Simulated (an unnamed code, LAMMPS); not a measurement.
# Energy and forces of liquid Mg44Si45Fe11 (at. %) at 1400 K (62 atoms)

Wanted: forces and levels of liquid Mg44Si45Fe11 (at. %) at 1400 K (62 atoms).

Main program and level: unnamed code; Kohn-Sham DFT, PBEsol, PAW (set soft_2), plane waves.

### 1. The starting structure

The cell holds 62 atoms: 27 Mg, 28 Si and 7 Fe. Its edges and angles: a = 11.719 Å, b = 11.719 Å, c = 11.719 Å, α = 90.0°, β = 90.0°, γ = 90.0°. 62 atoms (27 Mg, 28 Si, 7 Fe) placed at random at 2.32 g/cm³, melted at 2000 K for 10 ps at fixed volume with the MEAM Al-Si-Mg-Cu-Fe potential (Jelinek et al., Phys. Rev. B 85, 245102 (2012)). Snapshot at the end of a hold of 10 ps at 1400 K and zero pressure.

Before any run, some limits are plain. The network of bonds at the start is that of the classical potential that made the cell, and needn't be the one that DFT or experiment would give. Sampling is at Γ alone, for a cell whose shortest periodic width is 12 Å.

### 2. How the cell was made

A classical potential makes the cell.

This step: classical MD, MEAM Al-Si-Mg-Cu-Fe potential (Jelinek et al., Phys. Rev. B 85, 245102 (2012)) (LAMMPS 22 Jul 2025 - Update 4).

in.lmp

```
# melt-quench of Mg27Si28Fe7
units metal
atom_style atomic
boundary p p p
region box block 0 10.9515 0 10.9515 0 10.9515
create_box 3 box
mass 1 24.3050   # Mg
mass 2 28.0850   # Si
mass 3 55.8450   # Fe
create_atoms 1 random 27 83463 NULL overlap 1.99 maxtry 2000
create_atoms 2 random 28 83470 NULL overlap 1.99 maxtry 2000
create_atoms 3 random 7 83477 NULL overlap 1.99 maxtry 2000
pair_style meam
pair_coeff * * library.meam AlS SiS MgS CuS FeS AlSiMgCuFe.meam MgS SiS FeS
neigh_modify delay 0 every 1 check yes
thermo_style custom step time temp pe press density
thermo_modify norm yes
timestep 0.002
thermo 100
min_style cg
minimize 1e-4 1e-4 200 2000
reset_timestep 0
velocity all create 2000 83464 mom yes dist gaussian
fix lim all nve/limit 0.05
fix lan all langevin 2000 2000 0.2 83465 zero yes
thermo 500
run 1000 post no
unfix lim
unfix lan
thermo 833
fix md all nvt temp 2000 2000 0.2
run 5000 post no
unfix md
thermo 833
fix md all npt temp 2000 1400 0.2 iso 0 0 2
run 2500 post no
unfix md
compute msd all msd com yes
thermo 1250
fix md all npt temp 1400 1400 0.2 iso 0 0 2
run 5000 post no
print "== T1400: mean square displacement over the hold $(c_msd[4]:%.2f) A^2"
unfix md
uncompute msd
write_dump all custom T1400.dump id type xs ys zs modify sort id
```

Launch:

```bash
$ lmp -in in.lmp -log none -nocite
```

Numbers of over 12 decimals in the logs are rounded to 6 here.

The log of the run:

```text
LAMMPS (22 Jul 2025 - Update 4)
Created orthogonal box = (0 0 0) to (10.9515 10.9515 10.9515)
Created 27 atoms
Created 28 atoms
Created 7 atoms
   Step          Time           Temp          PotEng         Press         Density
         0   0              0             -1.6475151      202804.91      2.3180682
        39   0.078          0             -2.8025789     -1413.3564      2.3180682
Minimization stats:
  Stopping criterion = energy tolerance
  Energy initial, next-to-last, final =
       -1.647515104865  -2.80247926130629  -2.80257892612616
  Force two-norm initial, final = 56.909297 3.8759141
  Iterations, force evaluations = 39 60
   Step          Time           Temp          PotEng         Press         Density
         0   0              2000          -2.8025789      11410.621      2.3180682
       500   1              2059.2727     -2.709856       30073.013      2.3180682
[... 6 lines left out ...]
      3332   6.664          2116.9685     -2.73137        30766.135      2.3180682
      4165   8.33           1819.4758     -2.7174291      38700.365      2.3180682
      4998   9.996          1889.2706     -2.6648331      34297.513      2.3180682
      5831   11.662         1788.1101     -2.7186654      29899.911      2.3180682
[... 1 line left out ...]
   Step          Time           Temp          PotEng         Press         Density
[... 5 lines left out ...]
   Step          Time           Temp          PotEng         Press         Density
[... 2 lines left out ...]
     10000   20             1464.6331     -2.8522772     -7320.7401      2.1584556
     11250   22.5           1415.3479     -2.7575655     -25095.298      1.9431948
     12500   25             1636.0488     -2.8236122     -1724.0971      2.0695685
     13500   27             1189.8861     -2.7259369     -9628.3395      1.8918698
== T1400: mean square displacement over the hold 24.07 A^2
```

### 3. Plane-wave single point

One self-consistent run at the given positions yields energy and forces.

input.yaml

```yaml
crystal:
  lattice:
    - [11.71886, 0.0, 0.0]
    - [0.0, 11.71886, 0.0]
    - [0.0, 0.0, 11.71886]
  atoms:
    - { symbol: Mg, position: [0.7486, 0.56082, 0.74998] }
    - { symbol: Mg, position: [0.36566, 0.06304, 0.90748] }
    - { symbol: Mg, position: [0.89728, 0.28037, 0.45212] }
    - { symbol: Mg, position: [0.02922, 0.82931, 0.11047] }
    - { symbol: Mg, position: [0.33302, 0.23322, 0.46599] }
    - { symbol: Mg, position: [0.58266, 0.3992, 0.94811] }
    - { symbol: Mg, position: [0.11516, 0.42485, 0.73768] }
    - { symbol: Mg, position: [0.81985, 0.93085, 0.26499] }
    - { symbol: Mg, position: [0.64817, 0.30651, 0.68615] }
    - { symbol: Mg, position: [0.87854, 0.36265, 0.89482] }
    - { symbol: Mg, position: [0.78919, 0.86235, 0.65977] }
    - { symbol: Mg, position: [0.10337, 0.72655, 0.69835] }
    - { symbol: Mg, position: [0.92934, 0.07725, 0.89223] }
    - { symbol: Mg, position: [0.70667, 0.1311, 0.08286] }
    - { symbol: Mg, position: [0.59064, 0.15449, 0.3137] }
    - { symbol: Mg, position: [0.03386, 0.05339, 0.6129] }
    - { symbol: Mg, position: [0.8176, 0.7399, 0.9697] }
    - { symbol: Mg, position: [0.3021, 0.7538, 0.07918] }
    - { symbol: Mg, position: [0.01665, 0.71459, 0.36831] }
    - { symbol: Mg, position: [0.84691, 0.49326, 0.48747] }
    - { symbol: Mg, position: [0.52153, 0.80447, 0.40737] }
    - { symbol: Mg, position: [0.39264, 0.99089, 0.44084] }
    - { symbol: Mg, position: [0.62488, 0.95311, 0.83442] }
    - { symbol: Mg, position: [0.27964, 0.10408, 0.18864] }
    - { symbol: Mg, position: [0.54838, 0.83654, 0.11628] }
    - { symbol: Mg, position: [0.32564, 0.63009, 0.7322] }
    - { symbol: Mg, position: [0.14776, 0.57057, 0.08002] }
    - { symbol: Si, position: [0.74064, 0.68563, 0.36908] }
    - { symbol: Si, position: [0.51873, 0.47504, 0.67237] }
    - { symbol: Si, position: [0.53935, 0.68926, 0.85076] }
    - { symbol: Si, position: [0.83888, 0.96466, 0.03295] }
    - { symbol: Si, position: [0.06024, 0.25676, 0.5881] }
    - { symbol: Si, position: [0.68492, 0.96609, 0.47004] }
    - { symbol: Si, position: [0.55587, 0.20243, 0.84937] }
    - { symbol: Si, position: [0.27432, 0.74875, 0.31637] }
    - { symbol: Si, position: [0.04026, 0.85428, 0.85026] }
    - { symbol: Si, position: [0.47383, 0.75482, 0.61529] }
    - { symbol: Si, position: [0.46365, 0.19868, 0.0802] }
    - { symbol: Si, position: [0.20141, 0.35584, 0.1381] }
    - { symbol: Si, position: [0.29279, 0.44196, 0.60122] }
    - { symbol: Si, position: [0.56862, 0.08219, 0.61263] }
    - { symbol: Si, position: [0.54728, 0.56803, 0.33265] }
    - { symbol: Si, position: [0.26664, 0.31744, 0.87577] }
    - { symbol: Si, position: [0.33922, 0.39932, 0.28799] }
    - { symbol: Si, position: [0.53407, 0.26576, 0.47621] }
    - { symbol: Si, position: [0.71646, 0.33883, 0.21144] }
    - { symbol: Si, position: [0.03059, 0.59676, 0.87413] }
    - { symbol: Si, position: [0.56699, 0.60757, 0.04652] }
    - { symbol: Si, position: [0.89889, 0.69216, 0.62317] }
    - { symbol: Si, position: [0.19237, 0.99774, 0.75112] }
    - { symbol: Si, position: [0.79634, 0.10719, 0.66746] }
    - { symbol: Si, position: [0.34792, 0.14234, 0.67232] }
    - { symbol: Si, position: [0.28307, 0.5615, 0.39878] }
    - { symbol: Si, position: [0.89229, 0.37752, 0.69172] }
    - { symbol: Si, position: [0.15966, 0.01312, 0.97711] }
    - { symbol: Fe, position: [0.43892, 0.57664, 0.5163], spin: 2.2 }
    - { symbol: Fe, position: [0.1605, 0.19148, 0.76187], spin: 2.2 }
    - { symbol: Fe, position: [0.68685, 0.54451, 0.19101], spin: 2.2 }
    - { symbol: Fe, position: [0.53502, 0.3908, 0.28368], spin: 2.2 }
    - { symbol: Fe, position: [0.42103, 0.31989, 0.74748], spin: 2.2 }
    - { symbol: Fe, position: [0.59403, 0.43874, 0.48732], spin: 2.2 }
    - { symbol: Fe, position: [0.37793, 0.59531, 0.22261], spin: 2.2 }
magnetization:
  spin_polarized: true
kpoints:
  mp_grid: { grid: [1, 1, 1] }
hamiltonian:
  xc: pbesol
scf:
  occupations: { method: gaussian, width: 0.05 }
  lower_state_search: "off"
output:
  forces: true
  stress: true
  populations: true
  dos:
    method: { smearing: { sigma: 0.15 } }
    de: 0.1
    projected: { site_lists: { Fe: [Fe], Mg: [Mg], Si: [Si] } }
  eigenvalues: true
  write_density: true
  write_potential: true
  volumetric_format: npy
```

Launch:

```bash
$ dft run input.yaml --threads 8 --pin off --max-ram 15872MiB --backend cpu --events-out ev --progress --plain --runs-dir out
```

The log of the run:

```text
Engine: dft, aarch64-unknown-linux-gnu
Pseudopotentials: kind: paw
Pseudopotential: Mg, paw, valence charge 10, recommended cutoff 420 eV (normal), Mg.paw
Pseudopotential: Si, paw, valence charge 4, recommended cutoff 420 eV (normal), Si.paw
Pseudopotential: Fe, paw, valence charge 16, recommended cutoff 420 eV (normal), Fe.paw
[... 3 lines on functional and potentials left out ...]
Crystal: 62 atoms, lattice volume = 1609.371 Å³
Basis set: ecut = 420 eV, 31439 PW (Γ), exchange–correlation on 160×160×160 points (8 copies of the dense FFT grid, shifted against one another)
Bands: 317, of which v1, the nominal top of the filled ones, is band 247 counted from 1 (246 counted from 0)
Symmetry: 1 space group operations
Space group: P1 (ITA 1), of the structure as read, at distance tolerance 1.2e-4 Å
Magnetic group: BNS 1.1 (UNI 1), of the structure as read, at distance tolerance 1.2e-4 Å
k-points: 1
[... 10 lines on functional and potentials left out ...]
Initial density: superposition of atomic densities (chi_scale 0.1, normalization cell)
Starting moments: Σ|m| = 15.4 μB on 7 of 62 sites
Initial wavefunctions: pseudopotential atomic-orbital guess
Functional: x = pbesol(κ = 0.804, μ = 0.123457), c = pbesol(β = 0.046)
SCF iter   1: F=—  HF=-100181.452069 eV  |F-HF|=—  |Δ(HF+E_count)|=         —  Δρ=1.05e-1 (↑2.64e-2 ↓1.05e-1)  dr2=7.37e2  dr2_m=2.49e1  M=3.231 μB ∫|m|=5.075 μB  β_m=0.30  ethr=3.10e-3  ⟨swp⟩=6.0  Hψ=2466  notcnv=0  defer=32
preconditioner: auto → Kerker (q_TF=auto, 2.241 Å⁻¹)  [metal: Δε(μ)=0.020 eV  Ē_g=6.193 eV  σ=0.050 eV  W_gap=0.23  n_scr=304 (ndim 8)  ℏωp=13.8 eV  f_vac=0.043  D(μ)=25.08/eV (n_scr^D=122)]
spin=Collinear: Kerker preconditioning applied to the charge; magnetization (m = ρ↑ − ρ↓) channel mixes plain (no charge-response kernel on spin).
SCF iter   2: F=—  HF=-100193.370346 eV  |F-HF|=—  |Δ(HF+E_count)|=    1.19e1  Δρ=1.37e-1 (↑1.37e-1 ↓9.45e-2)  dr2=1.01e3  dr2_m=7.01e0  M=6.465 μB ∫|m|=9.213 μB  β_m=0.30  ethr=3.10e-3  ⟨swp⟩=6.0  Hψ=1403  notcnv=0  defer=118
SCF iter   3: F=—  HF=-100152.096115 eV  |F-HF|=—  |Δ(HF+E_count)|=    4.13e1  Δρ=5.14e-2 (↑2.06e-2 ↓5.14e-2)  dr2=2.77e2  dr2_m=4.67e0  M=4.144 μB ∫|m|=6.747 μB  β_m=0.30  ethr=3.10e-3  ⟨swp⟩=3.0  Hψ=1280  notcnv=0  defer=109
SCF iter   4: F=—  HF=-100150.887444 eV  |F-HF|=—  |Δ(HF+E_count)|=    1.21e0  Δρ=7.21e-2 (↑6.99e-2 ↓7.21e-2)  dr2=4.70e2  dr2_m=3.26e0  M=5.183 μB ∫|m|=7.721 μB  β_m=0.30  ethr=3.10e-3  ⟨swp⟩=3.5  Hψ=1272  notcnv=0  defer=114
SCF iter   5: F=—  HF=-100148.361856 eV  |F-HF|=—  |Δ(HF+E_count)|=    2.53e0  Δρ=6.77e-2 (↑6.77e-2 ↓6.75e-2)  dr2=5.50e2  dr2_m=1.54e0  M=9.205 μB ∫|m|=10.967 μB  β_m=0.30  ethr=3.10e-3  ⟨swp⟩=5.0  Hψ=1895  notcnv=0  defer=110
SCF iter   6: F=—  HF=-100137.337149 eV  |F-HF|=—  |Δ(HF+E_count)|=    1.10e1  Δρ=3.57e-2 (↑3.11e-2 ↓3.57e-2)  dr2=1.06e2  dr2_m=1.28e0  M=8.671 μB ∫|m|=11.699 μB  β_m=0.30  ethr=3.10e-3  ⟨swp⟩=4.0  Hψ=1781  notcnv=0  defer=107
SCF iter   7: F=—  HF=-100135.144890 eV  |F-HF|=—  |Δ(HF+E_count)|=    2.19e0  Δρ=1.23e-2 (↑1.05e-2 ↓1.23e-2)  dr2=1.22e1  dr2_m=3.57e-1  M=7.818 μB ∫|m|=10.688 μB  β_m=0.30  ethr=3.10e-3  ⟨swp⟩=3.5  Hψ=1614  notcnv=0  defer=106
SCF iter   8: F=—  HF=-100135.445221 eV  |F-HF|=—  |Δ(HF+E_count)|=   3.00e-1  Δρ=2.67e-2 (↑1.30e-2 ↓2.67e-2)  dr2=3.28e1  dr2_m=1.24e0  M=9.478 μB ∫|m|=12.443 μB  β_m=0.30  ethr=2.46e-3  ⟨swp⟩=4.0  Hψ=686  notcnv=0  defer=106
SCF iter   9: F=—  HF=-100135.158003 eV  |F-HF|=—  |Δ(HF+E_count)|=   2.87e-1  Δρ=2.18e-2 (↑8.94e-3 ↓2.18e-2)  dr2=1.82e1  dr2_m=1.20e0  M=10.205 μB ∫|m|=13.359 μB  β_m=0.30  ethr=2.46e-3  ⟨swp⟩=2.0  Hψ=753  notcnv=0  defer=110
SCF iter  10: F=—  HF=-100134.761250 eV  |F-HF|=—  |Δ(HF+E_count)|=   3.97e-1  Δρ=7.40e-3 (↑7.01e-3 ↓7.40e-3)  dr2=1.96e0  dr2_m=4.79e-1  M=9.650 μB ∫|m|=13.012 μB  β_m=0.30  ethr=2.46e-3  ⟨swp⟩=3.0  Hψ=667  notcnv=0  defer=110
[...]
spin-set hold released at iteration 15 (site moments' squared step at or under half its running peak, from the soft ceiling on): the magnetisation degrees of freedom join the quasi-Newton model from the next iteration; the mixer history was flushed
[...]
SCF iter  54: F=—  HF=-100134.930925 eV  |F-HF|=—  |Δ(HF+E_count)|=   1.01e-7  Δρ=7.67e-6 (↑4.49e-6 ↓7.67e-6)  dr2=2.45e-6  dr2_m=1.75e-7  M=11.564 μB ∫|m|=16.267 μB  β_m=0.67  ethr=1.35e-10  ⟨swp⟩=2.0  Hψ=664  notcnv=0  defer=110  recentre
SCF iter  55: F=—  HF=-100134.930926 eV  |F-HF|=—  |Δ(HF+E_count)|=   9.22e-7  Δρ=2.46e-5 (↑1.01e-5 ↓2.46e-5)  dr2=2.74e-5  dr2_m=9.17e-7  M=11.565 μB ∫|m|=16.268 μB  β_m=0.41  ethr=1.35e-10  ⟨swp⟩=2.5  Hψ=1042  notcnv=0  defer=110
SCF iter  56: F=—  HF=-100134.930925 eV  |F-HF|=—  |Δ(HF+E_count)|=   7.45e-7  Δρ=1.14e-5 (↑3.16e-6 ↓1.14e-5)  dr2=4.34e-6  dr2_m=3.00e-7  M=11.564 μB ∫|m|=16.267 μB  β_m=0.30  ethr=1.35e-10  ⟨swp⟩=2.5  Hψ=1043  notcnv=0  defer=110
SCF iter  57: F=—  HF=-100134.930925 eV  |F-HF|=—  |Δ(HF+E_count)|=   1.52e-7  Δρ=1.40e-5 (↑5.35e-6 ↓1.40e-5)  dr2=7.94e-6  dr2_m=3.27e-7  M=11.564 μB ∫|m|=16.267 μB  β_m=0.20  ethr=1.35e-10  ⟨swp⟩=2.0  Hψ=1016  notcnv=0  defer=110
SCF iter  58: F=—  HF=-100134.930925 eV  |F-HF|=—  |Δ(HF+E_count)|=   2.42e-7  Δρ=1.85e-6 (↑1.80e-6 ↓1.85e-6)  dr2=1.07e-7  dr2_m=2.95e-8  M=11.564 μB ∫|m|=16.267 μB  β_m=0.51  ethr=1.35e-10  ⟨swp⟩=2.0  Hψ=948  notcnv=0  defer=110
SCF iter  59: F=—  HF=-100134.930925 eV  |F-HF|=—  |Δ(HF+E_count)|=   4.35e-8  Δρ=5.99e-6 (↑1.85e-6 ↓5.99e-6)  dr2=1.36e-6  dr2_m=7.78e-8  M=11.564 μB ∫|m|=16.267 μB  β_m=0.44  ethr=2.02e-11  ⟨swp⟩=18.5  Hψ=4661  notcnv=0  recentre
SCF iter  60: F=—  HF=-100134.930925 eV  |F-HF|=—  |Δ(HF+E_count)|=   1.62e-8  Δρ=5.69e-6 (↑2.04e-6 ↓5.69e-6)  dr2=1.28e-6  dr2_m=6.31e-8  M=11.565 μB ∫|m|=16.267 μB  β_m=0.29  ethr=2.17e-11  ⟨swp⟩=2.0  Hψ=1020  notcnv=0
SCF iter  61: F=—  HF=-100134.930925 eV  |F-HF|=—  |Δ(HF+E_count)|=   2.43e-8  Δρ=7.71e-6 (↑3.15e-6 ↓7.71e-6)  dr2=2.49e-6  dr2_m=9.88e-8  M=11.565 μB ∫|m|=16.267 μB  β_m=0.19  ethr=2.17e-11  ⟨swp⟩=2.0  Hψ=1023  notcnv=0
SCF iter  62: F=—  HF=-100134.930925 eV  |F-HF|=—  |Δ(HF+E_count)|=   3.43e-8  Δρ=4.89e-6 (↑2.02e-6 ↓4.89e-6)  dr2=9.55e-7  dr2_m=4.78e-8  M=11.565 μB ∫|m|=16.267 μB  β_m=0.13  ethr=2.17e-11  ⟨swp⟩=2.0  Hψ=938  notcnv=0
SCF iter  63: F=-100134.930925 eV  HF=-100134.930925 eV  |F-HF|=4.87e-8  |Δ(HF+E_count)|=   2.26e-8  Δρ=1.41e-6 (↑8.42e-7 ↓1.41e-6)  dr2=6.37e-8  dr2_m=9.66e-9  M=11.565 μB ∫|m|=16.267 μB  ethr=2.02e-11  ⟨swp⟩=5.5  Hψ=3094  notcnv=0
SCF 1 converged in 63 iterations: F = -100134.930925 eV  dr2 = 6.37e-8
  greatest PAW one-centre occupation: 1.003 electrons in one spin orbital (limit 2), on the Fe atom at site 57 (counted from 0), in its partial waves of l = 1
SCF converged after 63 iterations
Magnetization: 11.5647 μB (252.7824 up, 241.2176 down)
Absolute magnetization: 16.2888 μB (∫|ρ↑−ρ↓|, with the PAW one-centre terms)
Spin contamination: 1.8539 ħ² per cell (⟨S²⟩ above its minimum at these occupations)
Per-site moments (μB) at R_I (Å): [(-0.00635034, 1.143103), (-0.00139786, 1.078502), (0.021633, 1.032311), (-0.00116007, 1.189587), (0.011798, 0.985768), [...]
Free energy (F): -100134.930925 eV
Harris-Foulkes:  -100134.930925 eV  (|F-HF|=4.87e-8)
Internal energy: -100134.889484 eV  (E = F + TS)
E sigma→0 (E₀):  -100134.910204 eV
Entropy (-TS):   -0.041441 eV (-0.668 meV/atom)
Fermi energy:    4.451737 eV
--- Per-component energies (eV) ---
  E_band       = -13034.683352
  E_kinetic    = 5508.169346
  E_local      = -87851.751479  (includes V_loc(G=0)·N_el)
  E_nonlocal   = 4876.738681
  E_hartree    = 35306.339456
  E_xc         = -3052.990653
  E_vxc        = -3278.834499  (∫ρ·V_xc dr)
  E_paw        = -30912.504760  (= ΣΔE_a)
  E_vpaw       = -2901.678977  (= ΣTr[D̂ρ^β])
  E_aug_tail   = 0.005957  (compensation charges beyond the density's cutoff)
  E_ewald      = -24012.623424
  E_core_change = 3.727391  (= ΣΔE_core)
  E_smearing   = -0.041441  (= −TS)
  E_closure    = 0.000000  (closes the sum)
  Σ components = -100134.930925   (vs F -100134.930925, Δ=0.00e0)
--- Forces (eV/Å), atoms counted from 1 ---
  atom   1  Mg    -0.31995345     0.55261122     0.08710918
  atom   2  Mg     0.29805707     0.10666773    -0.00035560
  atom   3  Mg    -0.72067056    -1.28929037    -0.53822843
  atom   4  Mg     0.23962849     0.28995207    -0.16832186
  atom   5  Mg    -1.99890290     0.49990944    -0.42498602
  atom   6  Mg    -0.26300243     0.28649514     0.37818983
  atom   7  Mg    -0.00909776     0.40412389     0.24673562
  atom   8  Mg    -0.40631698    -0.27119172     0.15528061
  atom   9  Mg     1.46685646    -0.25934201    -0.80093898
  atom  10  Mg    -0.10918666    -0.06970141     1.60955564
  atom  11  Mg    -0.61489005     0.92845266     0.00827157
  atom  12  Mg     0.47768708    -0.37139032    -1.23167071
  atom  13  Mg     0.99225729     0.97034446    -1.44704913
  atom  14  Mg    -0.37615850     0.45120420    -0.32677951
[...]
atom  61  Fe    -0.04855058     1.40424847    -0.15084050
  atom  62  Fe     0.73235308    -0.27333061     0.33606186
  max |Σ_I F_I| component: 6.59e-5 eV/Å
--- Stress (GPa, compression-positive) ---
       -5.210155      -0.674227      -0.915373
       -0.674226      -4.925410       0.365789
       -0.915373       0.365788      -5.940989
  P = ⅓ Tr σ = -5.3589 GPa (-53.589 kbar)
--- Band table (eV) ---
  k-point 0 ↑: bands = ["-83.3908", "-83.1507", "-82.9970", "-82.9229", [... 301 levels ...], "7.6205", "7.6497", "7.7171", "7.8385", "7.8629", "7.9519", "8.0197", "8.0363", "8.0989", "8.1512", "8.1766", "8.2286"]
  k-point 0 ↓: bands = ["-81.2236", "-81.0900", "-80.9890", "-80.9488", [... 301 levels ...], "7.7217", "7.7350", "7.8361", "7.9169", "7.9478", "8.0336", "8.0848", "8.1358", "8.1840", "8.1958", "8.2552", "8.3320"]
--- Löwdin populations: 62 sites ---
  site symbol       q [e]    m [muB]
     0     Mg      8.8849    -0.0142
     1     Mg      8.7646    -0.0133
     2     Mg      9.0023     0.0866
[...]
61     Fe     15.6912     2.0594
  spilling = 0.015993 (of n_electrons = 494.000000)
```

Run time: 66 s. Hardware: 8 threads of Arm Neoverse V1, shared host; peak memory 2.9 GiB; 8.5 min of CPU time.

Read from the output:

```yaml
free_energy: -100134.9309 eV
free_energy_per_atom: -1615.0795 eV/atom
scf_cycles: 63
pressure: -5.359 GPa
r_m_s_force_component: 0.6955 eV/Å
longest_force: 2.39 eV/Å
fermi_energy: 4.452 eV
levels_partly_filled_by_over_2_per_cent: 5
total_moment: 11.56 μB
absolute_moment: 16.29 μB
spilling_of_the_projection: 0.01599
```

Neighbours are counted within 2.98 Å (Si-Si), 3.35 Å (Si-Mg), 2.88 Å (Si-Fe), 2.58 Å (Fe-Fe), cutoffs set anew for this text.

Length of the force by element and coordination:

| element | coordination | atoms | mean length of the force (eV/Å) | spread | least | most |
| --- | --- | --- | --- | --- | --- | --- |
| Fe | all | 7 | 1.10 | 0.280 | 0.633 | 1.41 |
| Fe | 4 | 3 | 0.813 | 0.134 | 0.633 | 0.954 |
| Fe | 5 | 3 | 1.39 | 0.0235 | 1.36 | 1.41 |
| Fe | 6 | 1 | 1.07 | 0 | 1.07 | 1.07 |
| Mg | all | 27 | 0.981 | 0.583 | 0.179 | 2.10 |
| Mg | 1 | 2 | 0.699 | 0.235 | 0.464 | 0.934 |
| Mg | 2 | 4 | 1.06 | 0.530 | 0.488 | 1.61 |
| Mg | 3 | 11 | 0.806 | 0.489 | 0.179 | 1.65 |
| Mg | 4 | 6 | 1.31 | 0.650 | 0.551 | 2.10 |
| Mg | 5 | 2 | 1.04 | 0.570 | 0.474 | 1.61 |
| Mg | 6 | 2 | 1.00 | 0.687 | 0.317 | 1.69 |
| Si | all | 28 | 1.15 | 0.558 | 0.302 | 2.39 |
| Si | 3 | 1 | 1.11 | 0 | 1.11 | 1.11 |
| Si | 4 | 4 | 0.716 | 0.257 | 0.355 | 1.05 |
| Si | 5 | 9 | 1.15 | 0.718 | 0.302 | 2.39 |
| Si | 6 | 8 | 1.26 | 0.475 | 0.416 | 1.91 |
| Si | 7 | 6 | 1.30 | 0.415 | 0.575 | 1.83 |

Magnetic moments by element and coordination:

| element | coordination | atoms | mean moment (μB) | spread | least | most |
| --- | --- | --- | --- | --- | --- | --- |
| Fe | all | 7 | 1.66 | 0.362 | 1.07 | 2.20 |
| Fe | 4 | 3 | 1.96 | 0.182 | 1.75 | 2.20 |
| Fe | 5 | 3 | 1.55 | 0.226 | 1.24 | 1.77 |
| Fe | 6 | 1 | 1.07 | 0 | 1.07 | 1.07 |
| Mg | all | 27 | 0.0027 | 0.0084 | -0.0136 | 0.0216 |
| Mg | 1 | 2 | 0.0138 | 0.0074 | 0.0064 | 0.0212 |
| Mg | 2 | 4 | 0.0065 | 0.0091 | -0.0025 | 0.0216 |
| Mg | 3 | 11 | 0.0046 | 0.0058 | -0.0036 | 0.0179 |
| Mg | 4 | 6 | -0.0033 | 0.0078 | -0.0136 | 0.0118 |
| Mg | 5 | 2 | -5.0e-4 | 9.0e-4 | -0.0014 | 4.0e-4 |
| Mg | 6 | 2 | -0.005 | 0.0036 | -0.0087 | -0.0014 |
| Si | all | 28 | -0.0209 | 0.0257 | -0.0663 | 0.0335 |
| Si | 3 | 1 | 0.0335 | 0 | 0.0335 | 0.0335 |
| Si | 4 | 4 | -0.0524 | 0.0147 | -0.0663 | -0.0279 |
| Si | 5 | 9 | -0.0113 | 0.0143 | -0.0239 | 0.0122 |
| Si | 6 | 8 | -0.0197 | 0.0165 | -0.0475 | 0.0079 |
| Si | 7 | 6 | -0.0248 | 0.0308 | -0.061 | 0.0269 |

(Part 1 of 2 ends here.)

[Logs are printed without paths, hosts, clocks, repeated set-up lines and the standing remarks that a program may print on its own settings, such as how far it seeks lower states.]

[Hosts, paths, dates, database ids (printed as entryN), source tags and the programs' standing remarks are cut or masked in the printed files.]
